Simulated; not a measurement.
# SbSI (Pna2_1): the gap up the ladder of methods, part 2 of 2

Aim: the gap of SbSI (Pna2_1) at several levels of theory on one structure, with the time that each takes.

Density functionals, hybrids and G0W0, plane waves, PAW. Known limits of the many-body steps: finite bands, screening cutoff and k mesh; no spin-orbit coupling in G0W0; screening cutoff under 40 eV in some runs; crude mesh.

So far. Step 5 (PBE0 on the 2×2×4 mesh): Over mesh and listed points the gap is 2.978 eV, from k = (0.500, 0.000, 0.150) to k = (0.500, 0.500, 0.000). The least direct gap found is 3.201 eV, at k = (0.500, 0.500, 0.000). On the 2×2×4 mesh alone the same run gives 3.116 eV, so that mesh misses an edge of PBE0: 3.116 − 2.978 = +0.138 eV. PBE0 against HSE06: 2.978 − 2.356 = +0.622 eV, with the same mesh, files and cutoff, and both edges at the same k points.

In doubt: masses and optical values from hybrid runs of this build are listed as unsure (steps 7, 8), which bears on the screening that GW takes from such a start.

## 7. G0W0@HSE06, 2×2×4 mesh, 428 empty bands, screening to 60 eV

This step: G0W0 on HSE06, plane waves, PAW.

Contents of input.yaml:

```yaml
crystal:
  lattice:
    - [9.150549, 0.0, 0.0]
    - [0.0, 10.702902, 0.0]
    - [0.0, 0.0, 4.14322]
  atoms:
    - { symbol: Sb, position: [0.604376, 0.377816, 0.281016] }
    - { symbol: Sb, position: [0.395624, 0.622184, 0.781016] }
    - { symbol: Sb, position: [0.895624, 0.877816, 0.781016] }
    - { symbol: Sb, position: [0.104376, 0.122184, 0.281016] }
    - { symbol: S, position: [0.350023, 0.459803, 0.267326] }
    - { symbol: S, position: [0.649977, 0.540197, 0.767326] }
    - { symbol: S, position: [0.149977, 0.959803, 0.767326] }
    - { symbol: S, position: [0.850023, 0.040197, 0.267326] }
    - { symbol: I, position: [0.009848, 0.68223, 0.260958] }
    - { symbol: I, position: [0.990152, 0.31777, 0.760958] }
    - { symbol: I, position: [0.490152, 0.18223, 0.760958] }
    - { symbol: I, position: [0.509848, 0.81777, 0.260958] }
kpoints:
  mp_grid: { grid: [2, 2, 4] }
hamiltonian:
  xc: hse06
scf:
  occupations: { method: fixed }
gw:
  n_empty_bands: 428
  ecut_chi: 60
  qp_bands: [v4, c4]
  qp_kpoints: band_edges
  screening: { model: contour_deformation }
```

Launch:

```bash
dft run input.yaml --threads 24 --pin off --max-ram 82944MiB --backend cuda --events-out ev --progress --plain --runs-dir out --devices 1 --max-vram 78GiB
```

Numbers of over 12 decimals in the logs are rounded to 6 here.

The program printed:

```text
GPUs: using 1 of 1 available (devices: 1).
[...]
Crystal: 12 atoms, lattice volume = 405.776 Å³
Basis set: ecut = 420 eV, 7949 PW (Γ)
Bands: 92, of which v1, the nominal top of the filled ones, is band 76 counted from 1 (75 counted from 0)
Symmetry: 4 space group operations
[...]
k-points: 12 of 16 (time reversal used)
[...]
4    77      7.7064    -9.1225    -3.1979   -12.7129  0.7888     8.1010     8.0988  root
     4    78      7.7064    -9.1225    -3.1979   -12.7129  0.7888     8.1010     8.0988  root
     4    79      7.9629    -9.5340    -3.1807   -13.1687  0.7864     8.4198     8.4168  root
[...]
11    77      7.9523    -8.9852    -3.1977   -12.5786  0.7884     8.3503     8.3481  root
    11    78      7.9523    -8.9852    -3.1977   -12.5786  0.7884     8.3503     8.3481  root
    11    79      8.0094    -8.9928    -3.2094   -12.5997  0.7878     8.4091     8.4068  root
    11    80      8.0094    -8.9928    -3.2094   -12.5997  0.7878     8.4091     8.4068  root
```

Wall time 45 s (1 × NVIDIA GB200 (shared by 2 runs) with 24 threads of Arm Neoverse V2, shared host); peak memory 3.7 GiB; 2.6 min of CPU time.

This step gave:

| Property | Result |
| --- | --- |
| bands summed | 504 |
| RPA ε∞ on this mesh (eigenvalues) | 4.044, 5.877, 8.514 |
| plane waves in the screening matrix | 443 |
| G0W0 gap over the corrected points | 2.756 eV |
| k of the valence top | 0, 0, 0.25 |
| k of the conduction bottom | -0.5, -0.5, 0 |
| starting gap on the mesh | 2.468 eV |
| Z at the valence top | 0.7731 |
| Z at the conduction bottom | 0.7973 |
| least direct G0W0 gap over the corrected points | 2.850 eV |

Over 10 of 12 irreducible mesh points the G0W0 gap is 2.756 eV, from k = (0.000, 0.000, 0.250) to k = (-0.500, -0.500, 0.000). The HSE06 gap of this run on the mesh is 2.468 eV. The two states that bound the G0W0 gap lie that far apart at the start, so the correction of the gap is 2.756 − 2.468 = +0.288 eV. G0W0@HSE06 against G0W0@LDA with 504 bands (a further run, in the table below): 2.756 − 2.405 = +0.351 eV, with the same mesh, files and cutoffs, and both edges at the same k points.

## 8. G0W0@PBE0, 2×2×4 mesh, 428 empty bands, screening to 60 eV

This step: G0W0 on PBE0, plane waves, PAW.

Edit input.yaml of step 7 so:

```diff
@@ -21,3 +21,3 @@
 hamiltonian:
-  xc: hse06
+  xc: pbe0
 scf:
```

The program printed:

```text
GPUs: using 1 of 1 available (devices: 1).
[...]
Crystal: 12 atoms, lattice volume = 405.776 Å³
Basis set: ecut = 420 eV, 7949 PW (Γ)
Bands: 92, of which v1, the nominal top of the filled ones, is band 76 counted from 1 (75 counted from 0)
Symmetry: 4 space group operations
[...]
k-points: 12 of 16 (time reversal used)
[...]
4    77      8.0386    -9.0778    -3.1048   -12.3437  0.8055     8.1999     8.1995  root
     4    78      8.0386    -9.0778    -3.1048   -12.3437  0.8055     8.1999     8.1995  root
     4    79      8.2949    -9.4975    -3.0848   -12.8072  0.8035     8.5204     8.5198  root
[...]
11    77      8.2833    -8.9443    -3.0998   -12.2114  0.8053     8.4509     8.4505  root
    11    78      8.2833    -8.9443    -3.0998   -12.2114  0.8053     8.4509     8.4505  root
    11    79      8.3419    -8.9520    -3.1100   -12.2304  0.8047     8.5106     8.5102  root
    11    80      8.3419    -8.9520    -3.1100   -12.2304  0.8047     8.5106     8.5102  root
```

Wall time 44 s (1 × NVIDIA GB200 (shared by 2 runs) with 24 threads); peak memory 3.7 GiB.

Numbers from this step:

```
bands summed                                    : 504
RPA ε∞ on this mesh (eigenvalues)               : 3.738, 5.270, 7.335
plane waves in the screening matrix             : 443
G0W0 gap over the corrected points              : 2.947 eV
k of the valence top                            : 0, 0, 0.25
k of the conduction bottom                      : -0.5, -0.5, 0
starting gap on the mesh                        : 3.116 eV
Z at the valence top                            : 0.7915
Z at the conduction bottom                      : 0.8131
least direct G0W0 gap over the corrected points : 3.047 eV
```

Over 10 of 12 irreducible mesh points the G0W0 gap is 2.947 eV, from k = (0.000, 0.000, 0.250) to k = (-0.500, -0.500, 0.000). The PBE0 gap of this run on the mesh is 3.116 eV. The two states that bound the G0W0 gap lie that far apart at the start, so the correction of the gap is 2.947 − 3.116 = −0.169 eV. G0W0@PBE0 against G0W0@HSE06 with 504 bands: 2.947 − 2.756 = +0.191 eV, with the same mesh, files and cutoffs, and both edges at the same k points. The program's warnings for this run: coarse exchange mesh.

## 9. The ladder

Each gap is the least one over the points named; times are wall times on shared hosts, not benchmarks. A G0W0 time includes the run's own self-consistent start. Runs with listed points see these and the mesh alone, so an edge that moves elsewhere is missed. Rows marked * are further runs, not shown as steps, whose inputs differ from the G0W0 step on the same start in the columns given; solver thresholds can differ too. Symmetry makes (0.500, 0.500, 0.000) and (-0.500, -0.500, 0.000) one point.

```tsv
level	mesh	files, cutoff	bands summed, screening	points	gap (eV)	valence top	conduction bottom	least direct gap (eV)	time
LDA	4×2×6	soft_2 PAW, 420 eV	-	mesh and path	1.545	(0.500, 0.000, 0.150)	(0.500, 0.500, 0.000)	1.677	2.6 s
LDA+SOC	4×2×6	soft_2 PAW, 420 eV	-	mesh and listed points	1.333	(0.500, 0.000, 0.150)	(0.500, 0.500, 0.000)	1.505	3.3 s
HSE06	2×2×4	soft_2 PAW, 420 eV	-	mesh and listed points	2.356	(0.500, 0.000, 0.150)	(0.500, 0.500, 0.000)	2.532	13 s
PBE0	2×2×4	soft_2 PAW, 420 eV	-	mesh and listed points	2.978	(0.500, 0.000, 0.150)	(0.500, 0.500, 0.000)	3.201	14 s
G0W0@LDA*	2×2×4	soft_2 PAW, 420 eV	227, 30 eV	10 of 12 irreducible mesh points	2.363	(0.000, 0.000, 0.250)	(-0.500, -0.500, 0.000)	2.446	6.2 s
G0W0@LDA*	2×2×4	soft_2 PAW, 420 eV	504, 60 eV	10 of 12 irreducible mesh points	2.405	(0.000, 0.000, 0.250)	(-0.500, -0.500, 0.000)	2.475	12 s
G0W0@LDA	2×2×4	soft_2 PAW, 420 eV	997, 100 eV	10 of 12 irreducible mesh points	2.459	(0.000, 0.000, 0.250)	(-0.500, -0.500, 0.000)	2.514	47 s
G0W0@LDA*	2×2×2	soft_2 PAW, 420 eV	504, 60 eV	all 8 irreducible mesh points	2.403	(-0.500, 0.000, 0.000)	(-0.500, -0.500, 0.000)	2.433	5.5 s
G0W0@HSE06	2×2×4	soft_2 PAW, 420 eV	504, 60 eV	10 of 12 irreducible mesh points	2.756	(0.000, 0.000, 0.250)	(-0.500, -0.500, 0.000)	2.850	45 s
G0W0@PBE0	2×2×4	soft_2 PAW, 420 eV	504, 60 eV	10 of 12 irreducible mesh points	2.947	(0.000, 0.000, 0.250)	(-0.500, -0.500, 0.000)	3.047	44 s
```

Computed less measured, in eV, for the reports listed at the start; nothing is added to the computed values:

```tsv
row	computed (eV)	2 eV (quoted 2022)
LDA, gap	1.545	−0.455
LDA+SOC, gap	1.333	−0.667
HSE06, gap	2.356	+0.356
PBE0, gap	2.978	+0.978
G0W0@LDA (997 bands, 2×2×4), gap	2.459	+0.459
G0W0@HSE06, gap	2.756	+0.756
G0W0@PBE0, gap	2.947	+0.947
G0W0@LDA (997 bands, 2×2×4), least direct gap	2.514	+0.514
G0W0@HSE06, least direct gap	2.850	+0.850
G0W0@PBE0, least direct gap	3.047	+1.047
```

## 10. What came out

```
LDA, over mesh and path                                            : 1.545 eV
LDA+SOC, over mesh and listed points                               : 1.333 eV
HSE06, over mesh and listed points                                 : 2.356 eV
PBE0, over mesh and listed points                                  : 2.978 eV
G0W0@LDA (997 bands, 2×2×4), over 10 of 12 irreducible mesh points : 2.459 eV
G0W0@HSE06, over 10 of 12 irreducible mesh points                  : 2.756 eV
G0W0@PBE0, over 10 of 12 irreducible mesh points                   : 2.947 eV
known limits                                                       : finite bands, screening cutoff and k mesh; no spin-orbit coupling in G0W0; screening cutoff under 40 eV in some runs; crude mesh
```

**Reading.** The rows run from 1.333 eV (LDA+SOC) to 2.978 eV (PBE0). They differ in mesh, bands and screening cutoff of G0W0 and the points over which the gap was sought as well as in level, so only pairs that share these are like for like. LDA+SOC against LDA: 1.333 − 1.545 = −0.212 eV, with the same mesh, set of files (read in its fully relativistic form for the spin-orbit run) and cutoff, and both edges at the same k points. The spin-orbit run sees mesh and listed points alone, so its gap is an upper bound: the coupling can move an edge off these points, the more so as this crystal has no centre of inversion, and the change over the zone, its sign included where it is small, is not known. PBE0 against HSE06: 2.978 − 2.356 = +0.622 eV, with the same mesh, files and cutoff, and both edges at the same k points. G0W0@HSE06 against G0W0@LDA with 504 bands: 2.756 − 2.405 = +0.351 eV, with the same mesh, files and cutoffs, and both edges at the same k points. G0W0@PBE0 against G0W0@HSE06 with 504 bands: 2.947 − 2.756 = +0.191 eV, with the same mesh, files and cutoffs, and both edges at the same k points. G0W0@LDA (997 bands, 2×2×4) moves the gap of its own start on the mesh by 2.459 − 1.633 = +0.826 eV, with other states at the edges (they lie 1.684 eV apart at the start). Over mesh and path, LDA puts the valence top at k = (0.500, 0.000, 0.150), where no G0W0 correction was computed. The G0W0 gap over the whole zone is therefore not known from this run; at its settings it can only be equal to or under the 2.459 eV found, and no correction is carried over from another point. For the start itself the gap is 1.545 eV over mesh and path and 1.633 eV on the mesh of the G0W0 run, in runs that differ in mesh (4×2×6 and 2×2×4). G0W0@HSE06 moves the gap of its own start on the mesh by 2.756 − 2.468 = +0.288 eV, between the same two levels. Over mesh and listed points, HSE06 puts the valence top at k = (0.500, 0.000, 0.150), where no G0W0 correction was computed. The G0W0 gap over the whole zone is therefore not known from this run; at its settings it can only be equal to or under the 2.756 eV found, and no correction is carried over from another point. For the start itself the gap is 2.356 eV over mesh and listed points and 2.468 eV on the mesh of the G0W0 run. G0W0@PBE0 moves the gap of its own start on the mesh by 2.947 − 3.116 = −0.169 eV, between the same two levels. Over mesh and listed points, PBE0 puts the valence top at k = (0.500, 0.000, 0.150), where no G0W0 correction was computed. The G0W0 gap over the whole zone is therefore not known from this run; at its settings it can only be equal to or under the 2.947 eV found, and no correction is carried over from another point. For the start itself the gap is 2.978 eV over mesh and listed points and 3.116 eV on the mesh of the G0W0 run. What spin-orbit coupling does to the G0W0 levels was not computed, so no sum with the G0W0 gap is formed. Against experiment, G0W0@LDA (997 bands, 2×2×4) at 2.459 eV lies +0.459 eV from 2 eV (quoted 2022). The differences hold parts that these runs do not separate: finite bands, cutoffs and mesh, points of the zone that were not corrected, the start of G0W0, spin-orbit coupling missing from it, static nuclei, no electron-hole attraction, a cell that is not a measured one, and what each experiment reads as the gap. How much each gives is not known from the steps shown. For G0W0@LDA: from 227 bands and 30 eV to 997 bands and 100 eV the gap moves by 2.459 − 2.363 = +0.096 eV (rung by rung 2.363, 2.405, 2.459 eV); bands and screening cutoff rise together, so their parts are not told apart. A line in one over the bands through the two highest rungs gives 2.459 + (2.459 − 2.405) × 504 / (997 − 504) = 2.514 eV, and through the pair below 2.405 + (2.405 − 2.363) × 227 / (504 − 227) = 2.439 eV. The two differ by 0.075 eV, not under the 0.030 eV asked, so the law does not hold well over these rungs and the limit is not known. The other G0W0 rows are shown at one basis each (504 bands), so their distance from the limit is not known here. With the 2×2×2 mesh in place of the 2×2×4 mesh and all else as in the G0W0@LDA row with 504 bands, the gap differs by 2.403 − 2.405 = −0.002 eV, and that of the start by 1.621 − 1.633 = −0.012 eV; an edge lies at another k point, so this need not be the shift of one pair of states. For G0W0@PBE0: the program's warnings for this run: coarse exchange mesh. The G0W0 runs are scalar-relativistic. G0W0@LDA runs of this series with other atomic data on the same mesh, not shown as steps, give 2.404 eV (hard PAW, 520 eV, 516 bands, screening to 60 eV; the table's row with the same empty bands and screening cutoff has 2.405 eV); where bands and cutoffs differ too, the part of the files is not isolated. A screening cutoff under 40 eV is crude: G0W0@LDA with 227 bands at 30 eV. The 2×2×2 mesh is crude for this cell: the images of its supercell lie only 8 Å apart.

[Paths, hosts, dates, memory and timing lines, banners, echoed tables and standing remarks are left out of the program output.]

[Logs are printed without paths, hosts, clocks, repeated set-up lines and the standing remarks that a program may print on its own settings, such as how far it seeks lower states.]

[Runs of the session that timed out or met a known fault of the program may be left out.]

[Cells called generated may have been cut or substituted from an entry of the Crystallography Open Database or the Materials Project.]

[Hosts, paths, dates, database ids (printed as entryN), source tags and the programs' standing remarks are cut or masked in the printed files.]

[Where an RPA ε∞ is given, it is that of the G0W0 mesh and is not shown converged in it. Names of k-points follow the symmetry that the program found, which can be lower than the space group named. Band edges on a path are those of the sampled points; other points can move an edge, and change direct to indirect where valleys lie close.]

[Hybrid gaps are those of their k-mesh and are not shown converged in it.]
